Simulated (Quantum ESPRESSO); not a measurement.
Records of electronic-structure calculations. Some values are withheld and marked by numbers in brackets.

### Bands by layer and vacuum level of monolayer AlClO

The cell holds 6 atoms: 2 Cl, 2 Al and 2 O. Cell: a = 3.127 Å, b = 3.624 Å, c = 19.602 Å, α = 90.0°, β = 90.0°, γ = 90.0°. It derives from AlClO. How the cell was made: sheets cut from a layered crystal; 1 sheet.; then relaxed. Regions: L1, 1 atom (1 Cl); L2, 2 atoms (1 O and 1 Al); L3, 2 atoms (1 Al and 1 O); rest, 1 atom (1 Cl). Vacuum lies along c.

```
method                        : DFT, PBEsol, plane waves, ultrasoft GBRV pseudopotentials, scalar-relativistic
program                       : Quantum ESPRESSO 7.5
settings of one run           : cutoff 544.2 eV, 8×8×1 k-mesh, fd occupations, smearing width 0.02 eV, gbrv-pbesol-1.5, 24 bands, photon energies (21.2, 150, 1486.7, 5950, 8047.8) eV, gaussian fwhm 0.3 eV, lorentzian fwhm at zero 0.2 eV, sample temperature 300 K, light linear, analyser angle 54.7 deg from the beam (unpolarised) or the polarisation (linear), emission gaussian fwhm 0.3 eV, emission angle 60 deg from the normal, DOS method Gaussian
notes                         : The affinity uses the Kohn–Sham gap, which is too small, so the true affinity is lower and the true ionisation potential usually higher.
ionisation potential          : [1]
electron affinity (Kohn–Sham) : 1.90 eV
```

**Question.** What are the withheld values?

[1] ionisation potential (AlClO): 7.83 eV. The valence top of monolayer AlClO lies 7.83 eV below the vacuum and the lowest empty level 1.90 eV.

Measured cost of this study's runs, whether or not they are used above (AlClO, 6 atoms, cutoff 544.2 eV), on shared hosts:

| program | run | level | k-mesh | hardware | runs | wall time |
| --- | --- | --- | --- | --- | --- | --- |
| Quantum ESPRESSO's pw.x | SCF | PBEsol | 6×6×4 | 4 MPI ranks of Intel Xeon Platinum 8488C (Sapphire Rapids) | 1 | 12 s |
| Quantum ESPRESSO's pw.x | cell relaxation | PBEsol+D3(BJ) | 6×6×1 | 4 MPI ranks of Intel Xeon Platinum 8488C (Sapphire Rapids) | 1 | 4.5 min |
| Quantum ESPRESSO's pw.x | SCF | PBEsol | 8×8×1 | 4 MPI ranks of Intel Xeon Platinum 8488C (Sapphire Rapids) | 2 | 28 to 30 s each |
| Quantum ESPRESSO's pp.x and average.x | post-processing | PBEsol | 8×8×1 | 1 thread of Intel Xeon Platinum 8488C (Sapphire Rapids) | 1 | 3.5 s |
| Quantum ESPRESSO's projwfc.x | projections | PBEsol | 8×8×1 | 4 MPI ranks of Intel Xeon Platinum 8488C (Sapphire Rapids) | 1 | 1.6 s |
| Quantum ESPRESSO's pw.x | bands at fixed density | PBEsol | – | 4 MPI ranks of Intel Xeon Platinum 8488C (Sapphire Rapids) | 1 | 26 s |

Each time is that of one step. Some steps read the files of earlier runs, which need not all be listed here.

[Logs are printed without paths, hosts, clocks, repeated set-up lines and the standing remarks that a program may print on its own settings, such as how far it seeks lower states.]

[Hosts, paths, dates, database ids (printed as entryN), source tags and the programs' standing remarks are cut or masked in the printed files.]

[Maps of the electrostatic potential energy from the unnamed code leave out the sawtooth potential of an applied field or a dipole correction, so their vacuum need not be flat; work functions include it.]
